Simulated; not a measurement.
# One crystal, many levels of theory: LuBrO (layers cut from the bulk crystal)

Aim: the gap of LuBrO (layers cut from the bulk crystal) at several levels of theory on one structure, with the time that each takes.

Method: density functionals, hybrids and G0W0, plane waves, PAW.

In doubt: one-shot GW on d or f shells is unsure (step 5), so the values of those runs are not to be relied on.

## Step 1: Set-up

The cell holds 12 atoms: 4 Br, 4 Lu and 4 O. Its edges and angles: a = 3.702 Å, b = 3.702 Å, c = 50.000 Å, α = 90.0°, β = 90.0°, γ = 90.0°. It derives from LuBrO. Regions: layer 1, 6 atoms (2 Br, 2 Lu and 2 O); layer 2, 6 atoms (2 Br, 2 Lu and 2 O). Vacuum lies along c.

The structure was relaxed with PBEsol-D3(BJ). At the settings of the band run the largest force is still 0.08 eV/Å. The runs that relaxed it are not among those shown. Spin-orbit coupling is left out unless a step names it. The Coulomb interaction is cut off across the vacuum.

## Step 2: PBEsol on the 6×6×1 mesh

Levels along a band path, at the cheap level, show where the edges lie and whether the meshes to come will hold them.

This step: DFT, PBEsol, plane waves, PAW; PAW set soft_1.

File input.yaml:

```yaml
crystal:
  lattice:
    - [3.7022757073, 0.0, 0.0]
    - [0.0, 3.7022757073, 0.0]
    - [0.0, 0.0, 50.0]
  atoms:
    - { symbol: Br, position: [0.5, 0.0, 0.3659952956] }
    - { symbol: Lu, position: [0.0, 0.5, 0.3985863962] }
    - { symbol: O, position: [0.5, 0.5, 0.4208346672] }
    - { symbol: O, position: [0.0, 0.0, 0.4208346672] }
    - { symbol: Lu, position: [0.5, 0.0, 0.4431254254] }
    - { symbol: Br, position: [0.0, 0.5, 0.4748682012] }
    - { symbol: Br, position: [0.5, 0.0, 0.5251317988] }
    - { symbol: Lu, position: [0.0, 0.5, 0.5568745746] }
    - { symbol: O, position: [0.5, 0.5, 0.5791653328] }
    - { symbol: O, position: [0.0, 0.0, 0.5791653328] }
    - { symbol: Lu, position: [0.5, 0.0, 0.6014136038] }
    - { symbol: Br, position: [0.0, 0.5, 0.6340047044] }
  periodic: [true, true, false]
kpoints:
  mp_grid: { grid: [6, 6, 1] }
  band_path:
    path: [[0, 0, 0], [0.5, 0, 0], [0.5, 0.5, 0], [0, 0.5, 0], [0, 0, 0]]
    npoints: 10
hamiltonian:
  xc: pbesol
  pseudopotentials: { kind: paw, paw: { folder: soft_1 }, xc_functional: pbe }
scf:
  occupations: { method: fermi_dirac, width: 0.02 }
  n_extra_bands: 8
output:
  eigenvalues: true
  forces: true
  stress: true
  write_density: true
  write_potential: true
  elf: true
  volumetric_format: npy
```

The run is started by

```sh
$ dft run input.yaml --threads 3 --pin off --max-ram 92160MiB --backend cuda --events-out ev --progress --plain --runs-dir out --devices 1 --max-vram 13GiB
```

Numbers of over 12 decimals in the logs are rounded to 6 here.

Output:

```text
scf.n_extra_bands = 8 over 76 filled bands (N_el = 152.0): the run solves 84 bands
GPUs: using 1 of 1 available (devices: 1).
Engine: dft, x86_64-unknown-linux-gnu
Pseudopotentials: kind: paw
Pseudopotential: Br, paw, valence charge 7, recommended cutoff 420 eV (normal), soft_1/Br.paw
Pseudopotential: Lu, paw, valence charge 25, recommended cutoff 420 eV (normal), soft_1/Lu.paw
Pseudopotential: O, paw, valence charge 6, recommended cutoff 420 eV (normal), soft_1/O.paw
Functional definition: PBEsol
  exchange = pbesol_x
  correlation = pbesol_c
device memory: the entry about to start is reckoned to put 7.0 GiB on a device that reports 14.5 GiB free (of which the cap on the GPU budget leaves the run 13.0 GiB)
GPU FFT provider: cuFFT
GPU libraries: cuBLAS 13.8.2, cuFFT 12.4.0, cuSOLVER 12.3.4
Crystal: 12 atoms, lattice volume = 685.342 Å³
Basis set: ecut = 420 eV, 13407 PW (Γ), exchange–correlation on 50×50×720 points (8 copies of the dense FFT grid, shifted against one another)
Bands: 84, of which v1, the nominal top of the filled ones, is band 76 counted from 1 (75 counted from 0)
Symmetry: 16 space group operations
Space group: P4/nmm (ITA 129), of the structure as read, at distance tolerance 8.8e-5 Å
k-points: 10 of 36
Non-local potential: Br, projectors of the file, l = 0: 2, l = 1: 2, l = 2: 2
Non-local potential: Lu, projectors of the file, l = 0: 3, l = 1: 2, l = 2: 2, l = 3: 3
Non-local potential: O, projectors of the file, l = 0: 2, l = 1: 2, l = 2: 1
PAW form: soft (Blöchl's): semilocal exchange-correlation on the pseudo side does not see the compensation charge
PAW frozen core: Br, regenerated for the run's functional, and the local potential with it (the file was generated under x = pbe(κ = 0.804, μ = 0.219515), c = pbe(β = 0.066725))
PAW frozen core: Lu, regenerated for the run's functional, and the local potential with it (the file was generated under x = pbe(κ = 0.804, μ = 0.219515), c = pbe(β = 0.066725))
PAW frozen core: O, regenerated for the run's functional, and the local potential with it (the file was generated under x = pbe(κ = 0.804, μ = 0.219515), c = pbe(β = 0.066725))
PAW one-centre angular grid: Br, 110 points (default); XC on 64 Gauss nodes
PAW one-centre angular grid: Lu, 590 points (default); XC on 64 Gauss nodes
PAW one-centre angular grid: O, 110 points (default); XC on 64 Gauss nodes
Initial density: superposition of atomic densities (neutral atoms: chi_scale 0, normalization atom)
Initial wavefunctions: pseudopotential atomic-orbital guess
GPU buffer pool allocated for 225000 grid points (all kernels)
GPU transforms: local potential and band sums: pruned to the plane-wave sphere, on 25×25×360
Functional: x = pbesol(κ = 0.804, μ = 0.123457), c = pbesol(β = 0.046)
SCF iter   1: F=—  HF=-71672.444425 eV  |F-HF|=—  |Δ(HF+E_count)|=         —  Δρ=6.49e-2  dr2=3.86e1  ethr=3.10e-3  ⟨swp⟩=11.3  Hψ=5497  notcnv=0
preconditioner: auto → Resta (q_TF=auto, 2.123 Å⁻¹)  ε∞=2.6  [insulator: Δε(μ)=4.225 eV  Ē_g=13.584 eV  σ=0.020 eV  W_gap=1.00  n_scr=116 (ndim 8)  ℏωp=17.0 eV  f_vac=0.670  D(μ)=0.00/eV (n_scr^D=0)  ε∞_Penn≈2.6  vacuum switching on, ρ_ref=1.3e-2 e/Å³]
SCF iter   2: F=—  HF=-71663.062354 eV  |F-HF|=—  |Δ(HF+E_count)|=    9.38e0  Δρ=3.43e-2  dr2=3.82e0  ethr=3.10e-3  ⟨swp⟩=6.9  Hψ=2697  notcnv=0  defer=38
SCF iter   3: F=—  HF=-71662.250105 eV  |F-HF|=—  |Δ(HF+E_count)|=   8.12e-1  Δρ=1.07e-2  dr2=6.78e-1  ethr=2.52e-3  ⟨swp⟩=3.8  Hψ=1912  notcnv=0  defer=38
SCF iter   4: F=—  HF=-71662.235173 eV  |F-HF|=—  |Δ(HF+E_count)|=   1.49e-2  Δρ=5.80e-3  dr2=1.64e-1  ethr=4.46e-4  ⟨swp⟩=5.2  Hψ=2343  notcnv=0  defer=38
SCF iter   5: F=—  HF=-71662.091992 eV  |F-HF|=—  |Δ(HF+E_count)|=   1.43e-1  Δρ=1.98e-3  dr2=2.76e-2  ethr=1.08e-4  ⟨swp⟩=5.2  Hψ=2437  notcnv=0  defer=38
SCF iter   6: F=—  HF=-71662.087839 eV  |F-HF|=—  |Δ(HF+E_count)|=   4.15e-3  Δρ=1.00e-3  dr2=8.08e-3  ethr=1.82e-5  ⟨swp⟩=5.2  Hψ=2073  notcnv=0  defer=38
SCF iter   7: F=—  HF=-71662.086603 eV  |F-HF|=—  |Δ(HF+E_count)|=   1.24e-3  Δρ=2.92e-4  dr2=7.86e-4  ethr=5.32e-6  ⟨swp⟩=2.3  Hψ=1442  notcnv=0  defer=38
SCF iter   8: F=—  HF=-71662.086505 eV  |F-HF|=—  |Δ(HF+E_count)|=   9.73e-5  Δρ=5.97e-5  dr2=2.58e-5  ethr=5.17e-7  ⟨swp⟩=3.0  Hψ=1953  notcnv=0  defer=38
SCF iter   9: F=—  HF=-71662.086224 eV  |F-HF|=—  |Δ(HF+E_count)|=   2.81e-4  Δρ=3.59e-5  dr2=8.19e-6  ethr=1.70e-8  ⟨swp⟩=3.0  Hψ=2268  notcnv=0  defer=38
SCF iter  10: F=—  HF=-71662.086220 eV  |F-HF|=—  |Δ(HF+E_count)|=   4.69e-6  Δρ=1.02e-5  dr2=6.75e-7  ethr=5.39e-9  ⟨swp⟩=3.2  Hψ=2076  notcnv=0  defer=38
SCF iter  11: F=-71662.086220 eV  HF=-71662.086220 eV  |F-HF|=1.38e-8  |Δ(HF+E_count)|=   1.20e-7  Δρ=2.84e-6  dr2=6.23e-8  ethr=6.58e-11  ⟨swp⟩=31.6  Hψ=14697  notcnv=0
SCF 1 converged in 11 iterations: F = -71662.086220 eV  dr2 = 6.23e-8
[...]
device memory: the entry about to start is reckoned to put 5.2 GiB on a device that reports 8.3 GiB free
NSCF: frozen V_eff on 41 k-points
WARN: The output density's exchange-correlation potential varies sharply where the density is thin. Do not read a vacuum level from v_tot or v_xc, or from such a field of the output density. On a cell that repeats whose density bears no net charge and no dipole along the vacuum's axis use v_es (v_loc + v_h of the components); under efield.dipole_correction with no amplitude use v_es + v_field, which holds any externa [...]
SCF converged after 11 iterations
Free energy (F): -71662.086220 eV
Harris-Foulkes:  -71662.086220 eV  (|F-HF|=1.38e-8)
Internal energy: -71662.086220 eV  (E = F + TS)
E sigma→0 (E₀):  -71662.086220 eV
Fermi energy:    -4.960828 eV
--- Per-component energies (eV) ---
  E_band       = -2546.014852
  E_kinetic    = 2892.830476
  E_local      = -1197321.458153  (includes V_loc(G=0)·N_el)
  E_nonlocal   = 3163.089873
  E_hartree    = 594817.441193
  E_xc         = -1898.124437
  E_vxc        = -1821.401229  (∫ρ·V_xc dr)
  E_paw        = -38907.224654  (= ΣΔE_a)
  E_vpaw       = 906.028940  (= ΣTr[D̂ρ^β])
  E_aug_tail   = 0.003085  (compensation charges beyond the density's cutoff)
  E_ewald      = 565586.078623
  E_core_change = 5.277774  (= ΣΔE_core)
  E_smearing   = -0.000000  (= −TS)
  E_closure    = -0.000000  (closes the sum)
  Σ components = -71662.086220   (vs F -71662.086220, Δ=0.00e0)
--- Forces (eV/Å), atoms counted from 1 ---
  atom   1  Br     0.00000000     0.00000000    -0.07620860
  atom   2  Lu     0.00000000     0.00000000    -0.06924252
  atom   3  O      0.00000000     0.00000000    -0.00696510
  atom   4  O      0.00000000     0.00000000    -0.00696510
  atom   5  Lu    -0.00000000     0.00000000    -0.03454423
  atom   6  Br     0.00000000     0.00000000    -0.00017116
  atom   7  Br     0.00000000     0.00000000     0.00017116
  atom   8  Lu    -0.00000000     0.00000000     0.03454423
  atom   9  O      0.00000000     0.00000000     0.00696510
  atom  10  O      0.00000000     0.00000000     0.00696510
  atom  11  Lu     0.00000000     0.00000000     0.06924252
  atom  12  Br     0.00000000     0.00000000     0.07620860
  max |Σ_I F_I| component: 6.94e-17 eV/Å
--- 2D stress c σ (N/m, compression-positive) ---
        3.281857       0.000000       0.000000
        0.000000       3.281857       0.000000
        0.000000       0.000000       0.000000
  P = ½ c Tr σ = 3.2819 N/m
--- Band table (eV; the first three rows and the last of 10) ---
  k-point 0: bands = [... 72 lower, -7.1586, -7.1586, -7.0444, -7.0444, -2.8951, -2.6661, -2.5263, -2.3932, ... 4 higher]
  k-point 1: bands = [... 72 lower, -7.3971, -7.2477, -7.1213, -7.0936, -2.2597, -2.0097, -1.8140, -1.7894, ... 4 higher]
  k-point 2: bands = [... 72 lower, -7.5021, -7.4797, -7.3069, -7.2397, -1.4859, -1.3827, -1.3471, -1.3441, ... 4 higher]
  k-point 9: bands = [... 72 lower, -7.5228, -7.5228, -7.5224, -7.5224, -2.1860, -2.1860, -2.1413, -2.1413, ... 4 higher]
  ° read free of the cell's end (the report's vacuum.weakly_bound_levels)
```

Run time: 26 s. Hardware: 1 × NVIDIA H100 80GB HBM3 (shared by 6 runs) with 3 threads of AMD EPYC 7R13 (Zen 3), shared host; peak memory 1.3 GiB; 64 s of CPU time.

Numbers from this step:

| Property | Result |
| --- | --- |
| filled bands | 76 |
| gap | 4.149 eV |
| valence top at | Γ |
| conduction bottom at | Γ |
| least direct gap | 4.149 eV |
| cell height | 50.00 Å |
| thickness between outer atoms | 13.40 Å |
| ionisation potential (top face) | 7.044 eV |
| electron affinity (top face) | 2.895 eV |

The gap is direct, at Γ.

## Step 3: PBEsol+SOC on the 6×6×1 mesh

Spin-orbit coupling can split or shift the edges; a non-collinear run measures by how much.

This step: DFT, PBEsol with spin-orbit coupling, plane waves, PAW; PAW set soft_1.

Edit input.yaml of step 2 so:

```diff
@@ -22,10 +22,13 @@
   band_path:
-    path: [[0, 0, 0], [0.5, 0, 0], [0.5, 0.5, 0], [0, 0.5, 0], [0, 0, 0]]
-    npoints: 10
+    path: [[0.0, 0.0, 0.0], [0.5, 0.0, 0.0], [0.5, 0.5, 0.0], [0.0, 0.5, 0.0]]
+    npoints: 1
 hamiltonian:
   xc: pbesol
-  pseudopotentials: { kind: paw, paw: { folder: soft_1 }, xc_functional: pbe }
+  pseudopotentials: { kind: paw_fr, paw: { folder: soft_1 }, xc_functional: pbe }
 scf:
-  occupations: { method: fermi_dirac, width: 0.02 }
-  n_extra_bands: 8
+  occupations: { method: fixed }
+  n_extra_bands: 16
+magnetization:
+  noncollinear: true
+  spin_orbit: true
 output:
@@ -34,5 +37 @@
   stress: true
-  write_density: true
-  write_potential: true
-  elf: true
-  volumetric_format: npy
```

Output:

```text
[...]
GPUs: using 1 of 1 available (devices: 1).
[...]
non-collinear run that drives no moment, with spin-orbit: no starting moment large enough to seed its density (crystal.atoms[].spin), no starting occupations that ask for one, no magnetisation constraint and no magnetic field, so the semilocal B_xc is pinned to zero
[...]
GPU FFT provider: cuFFT
GPU libraries: cuBLAS 13.8.2, cuFFT 12.4.0, cuSOLVER 12.3.4
Crystal: 12 atoms, lattice volume = 685.342 Å³
Basis set: ecut = 420 eV, 13407 PW (Γ), exchange–correlation on 50×50×720 points (8 copies of the dense FFT grid, shifted against one another)
Bands: 168, of which v1, the nominal top of the filled ones, is band 152 counted from 1 (151 counted from 0)
Symmetry: 16 space group operations + 16 with time reversal
[...]
k-points: 10 of 36
[...]
atom  10  O      0.00000000     0.00000000     0.00709222
  atom  11  Lu     0.00000000     0.00000000     0.04877223
  atom  12  Br     0.00000000     0.00000000     0.07005522
  max |Σ_I F_I| component: 2.78e-17 eV/Å
--- 2D stress c σ (N/m, compression-positive) ---
        2.966415       0.000000       0.000000
        0.000000       2.966415       0.000000
        0.000000       0.000000       0.000000
  P = ½ c Tr σ = 2.9664 N/m
--- Band table (eV; the first three rows and the last of 10) ---
  k-point 0: bands = [... 148 lower, -6.9907, -6.9907, -6.8926, -6.8926, -2.8977, -2.8977, -2.6698, -2.6698, ... 12 higher]
  k-point 1: bands = [... 148 lower, -7.1169, -7.1169, -6.9670, -6.9670, -2.2726, -2.2726, -2.0385, -2.0385, ... 12 higher]
  k-point 2: bands = [... 148 lower, -7.2304, -7.2304, -7.1711, -7.1711, -1.5624, -1.5624, -1.4589, -1.4589, ... 12 higher]
  k-point 9: bands = [... 148 lower, -7.4176, -7.4176, -7.4176, -7.4176, -2.2043, -2.2043, -2.2043, -2.2043, ... 12 higher]
  ° read free of the cell's end (the report's vacuum.weakly_bound_levels)
[key lines of the parts left out:]
SCF converged after 11 iterations
Magnetization: |M| = 0.0000 μB,  M = (+0.0000, +0.0000, +0.0000) μB
Free energy (F): -71730.495706 eV
Fermi energy:    -6.892645 eV
```

The job ended after 25 s (1 × NVIDIA H100 80GB HBM3 (shared by 6 runs) with 3 threads; peak memory 1.5 GiB).

This step gave:

| Property | Result |
| --- | --- |
| gap | 3.995 eV |
| valence top at | Γ |
| conduction bottom at | Γ |
| least direct gap | 3.995 eV |
| cell height | 50.00 Å |
| thickness between outer atoms | 13.40 Å |
| ionisation potential (top face) | 6.893 eV |
| electron affinity (top face) | 2.898 eV |

The gap stands −0.15 eV against PBEsol.

## Step 4: HSE06 on the 6×6×1 mesh

The screened hybrid is the usual rung above semilocal functionals: a quarter of exact exchange, cut off beyond a few ångström.

This step: DFT, HSE06, plane waves, PAW; PAW set soft_1.

Edit input.yaml of step 3 so:

```diff
@@ -25,13 +25,12 @@
 hamiltonian:
-  xc: pbesol
-  pseudopotentials: { kind: paw_fr, paw: { folder: soft_1 }, xc_functional: pbe }
+  xc: hse06
+  pseudopotentials: { kind: paw, paw: { folder: soft_1 } }
 scf:
   occupations: { method: fixed }
-  n_extra_bands: 16
-magnetization:
-  noncollinear: true
-  spin_orbit: true
+  n_extra_bands: 8
 output:
   eigenvalues: true
-  forces: true
-  stress: true
+  write_density: true
+  write_potential: true
+  elf: true
+  volumetric_format: npy
```

Output:

```text
[...]
GPUs: using 1 of 1 available (devices: 1).
[...]
davidson cushion auto → on  (no smearing: the cushion is to keep the highest requested band from converging to the state above it; pin scf.eigensolver.cushion to override)
[...]
GPU FFT provider: cuFFT
GPU libraries: cuBLAS 13.8.2, cuFFT 12.4.0, cuSOLVER 12.3.4
Crystal: 12 atoms, lattice volume = 685.342 Å³
Basis set: ecut = 420 eV, 13407 PW (Γ)
[...]
k-point 0: bands = [... 72 lower, -8.0962, -8.0357, -7.9472, -7.9472, -2.3045, -2.0724, -1.8707, -1.8154, ... 4 higher]
  k-point 1: bands = [... 72 lower, -8.3263, -8.1431, -8.0002, -7.9784, -1.6599, -1.4125, -1.2367, -1.1575, ... 4 higher]
  k-point 2: bands = [... 72 lower, -8.3887, -8.3419, -8.1562, -8.0931, -0.8647, -0.7832, -0.7645, -0.7295, ... 4 higher]
  k-point 9: bands = [... 72 lower, -8.7117, -8.7117, -8.6710, -8.6710, -1.6198, -1.6198, -1.6044, -1.6044, ... 4 higher]
  the weakly bound empty levels are not read free of the cell's end (exact_exchange)
[key lines of the parts left out:]
Free energy (F): -72365.776588 eV
Fermi energy:    -7.947178 eV
```

It took 2.6 min on 1 × NVIDIA H100 80GB HBM3 (shared by 6 runs) with 3 threads; peak memory 2.9 GiB.

This step gave:

```yaml
gap: 5.643 eV
valence_top_at: Γ
conduction_bottom_at: Γ
least_direct_gap: 5.643 eV
ionisation_potential_top_face: 7.947 eV
electron_affinity_top_face: 2.305 eV
```

The gap stands +1.49 eV against PBEsol.

## Step 5: G0W0@PBEsol, 6×6×1 mesh, 815 empty bands, screening to 65 eV, PAW set soft_1 files

Now the one-shot GW correction: screening in the RPA, then the self-energy of the levels asked for. This step takes PAW set soft_1 files.

This step: G0W0 on PBEsol, plane waves, PAW; PAW set soft_1.

Edit input.yaml of step 4 so:

```diff
@@ -21,16 +21,13 @@
   mp_grid: { grid: [6, 6, 1] }
-  band_path:
-    path: [[0.0, 0.0, 0.0], [0.5, 0.0, 0.0], [0.5, 0.5, 0.0], [0.0, 0.5, 0.0]]
-    npoints: 1
 hamiltonian:
-  xc: hse06
-  pseudopotentials: { kind: paw, paw: { folder: soft_1 } }
+  xc: pbesol
+  pseudopotentials: { kind: paw, paw: { folder: soft_1 }, xc_functional: pbe }
 scf:
   occupations: { method: fixed }
-  n_extra_bands: 8
-output:
-  eigenvalues: true
-  write_density: true
-  write_potential: true
-  elf: true
-  volumetric_format: npy
+  convergence: { dr2_threshold: 1.0e-10 }
+gw:
+  n_empty_bands: 815
+  ecut_chi: 65.0
+  qp_bands: [v4, c4]
+  qp_kpoints: band_edges
+  screening: { model: contour_deformation }
```

Output:

```text
GPUs: using 1 of 1 available (devices: 1).
[...]
GPU FFT provider: cuFFT
GPU libraries: cuBLAS 13.8.2, cuFFT 12.4.0, cuSOLVER 12.3.4
Crystal: 12 atoms, lattice volume = 685.342 Å³
Basis set: ecut = 420 eV, 13407 PW (Γ)
Bands: 92, of which v1, the nominal top of the filled ones, is band 76 counted from 1 (75 counted from 0)
[... 1 set-up line as in the run before ...]
[...]
k-points: 10 of 36
[...]
0    80     -2.3930    -6.9545    -3.7175   -11.6383  0.8319    -1.4176    -1.4267  root
[...]
9    77     -2.1859    -7.1448    -3.8569   -11.9406  0.8263    -1.2385    -1.2470  root
     9    78     -2.1859    -7.1448    -3.8569   -11.9406  0.8263    -1.2385    -1.2470  root
     9    79     -2.1411    -6.3839    -3.6452   -11.0040  0.8272    -1.1559    -1.1662  root
     9    80     -2.1411    -6.3839    -3.6452   -11.0040  0.8272    -1.1559    -1.1662  root
[key lines of the parts left out:]
SCF converged after 15 iterations
Free energy (F): -71662.086401 eV
Fermi energy:    -7.044396 eV
```

Elapsed: 5.3 min, on 1 × NVIDIA H100 80GB HBM3 (shared by 6 runs) with 3 threads; peak memory 4.7 GiB.

This step gave:

- bands summed: 891
- plane waves in the screening matrix: 861
- G0W0 gap on the mesh: 6.082 eV
- k of the valence top: 0, 0, 0
- k of the conduction bottom: 0, 0, 0
- starting gap on the mesh: 4.149 eV
- least direct G0W0 gap on the computed points: 6.082 eV

The gap on the mesh goes from 4.15 eV to 6.08 eV, a correction of +1.93 eV. Between the two edge states, bare exchange in place of the xc potential would open the gap by 9.40 eV, and correlation takes back 7.47 eV.

## Step 6: Gap and cost by level

Times are wall times on 1 × NVIDIA H100 80GB HBM3 (shared by 6 runs) with 3 threads of AMD EPYC 7R13 (Zen 3), shared host, good to a factor of about two. G0W0 rows are gaps on the mesh, lowered by the amount that the mesh misses the start's edges, a rough step that assumes the same correction there, and left as they are where G0W0 moved an edge. Each GW time includes its own self-consistent start, and the row with a band path holds that path's cost.

```tsv
level	mesh	empty bands, cutoff	gap (eV)	least direct gap (eV)	time
PBEsol	6×6×1	-	4.15	4.15	26 s
PBEsol+SOC	6×6×1	-	3.99	3.99	25 s
HSE06	6×6×1	-	5.64	5.64	2.6 min
G0W0@PBEsol	6×6×1	815, 65 eV	6.08	-	5.3 min
```

## Step 7: Results

```json
{
 "PBEsol": "4.15 eV",
 "PBEsol+SOC": "3.99 eV",
 "HSE06": "5.64 eV",
 "G0W0@PBEsol": "6.08 eV (891 bands)",
 "how G0W0 is read": "gap on the mesh, lowered by the amount that the mesh misses the start's edges, a rough step that assumes the same correction there",
 "known limits": "not at the basis limit; coarse mesh for a sheet; no spin-orbit coupling"
}
```

What this shows: No functional comes within 0.25 eV of G0W0@PBEsol. Of the functionals, HSE06 lies nearest G0W0@PBEsol (−0.44 eV), at 0.49 times its time. Spin-orbit coupling changes the PBEsol gap by −0.15 eV; only rows marked SOC hold it. Bands and cutoff are finite, so the gap is not at the basis limit. The miss can reach some tenths of an eV and take either sign; the mesh is an error of its own. The mesh in the plane is coarse for a sheet; gap and any exciton binding can still move on denser ones.

[Paths, hosts, dates, memory and timing lines, banners, echoed tables and standing remarks are left out of the program output.]

[Logs are printed without paths, hosts, clocks, repeated set-up lines and the standing remarks that a program may print on its own settings, such as how far it seeks lower states.]

[Runs of the session that timed out or met a known fault of the program may be left out.]

[Cells called generated may have been cut or substituted from an entry of the Crystallography Open Database or the Materials Project.]

[Hosts, paths, dates, database ids (printed as entryN), source tags and the programs' standing remarks are cut or masked in the printed files.]
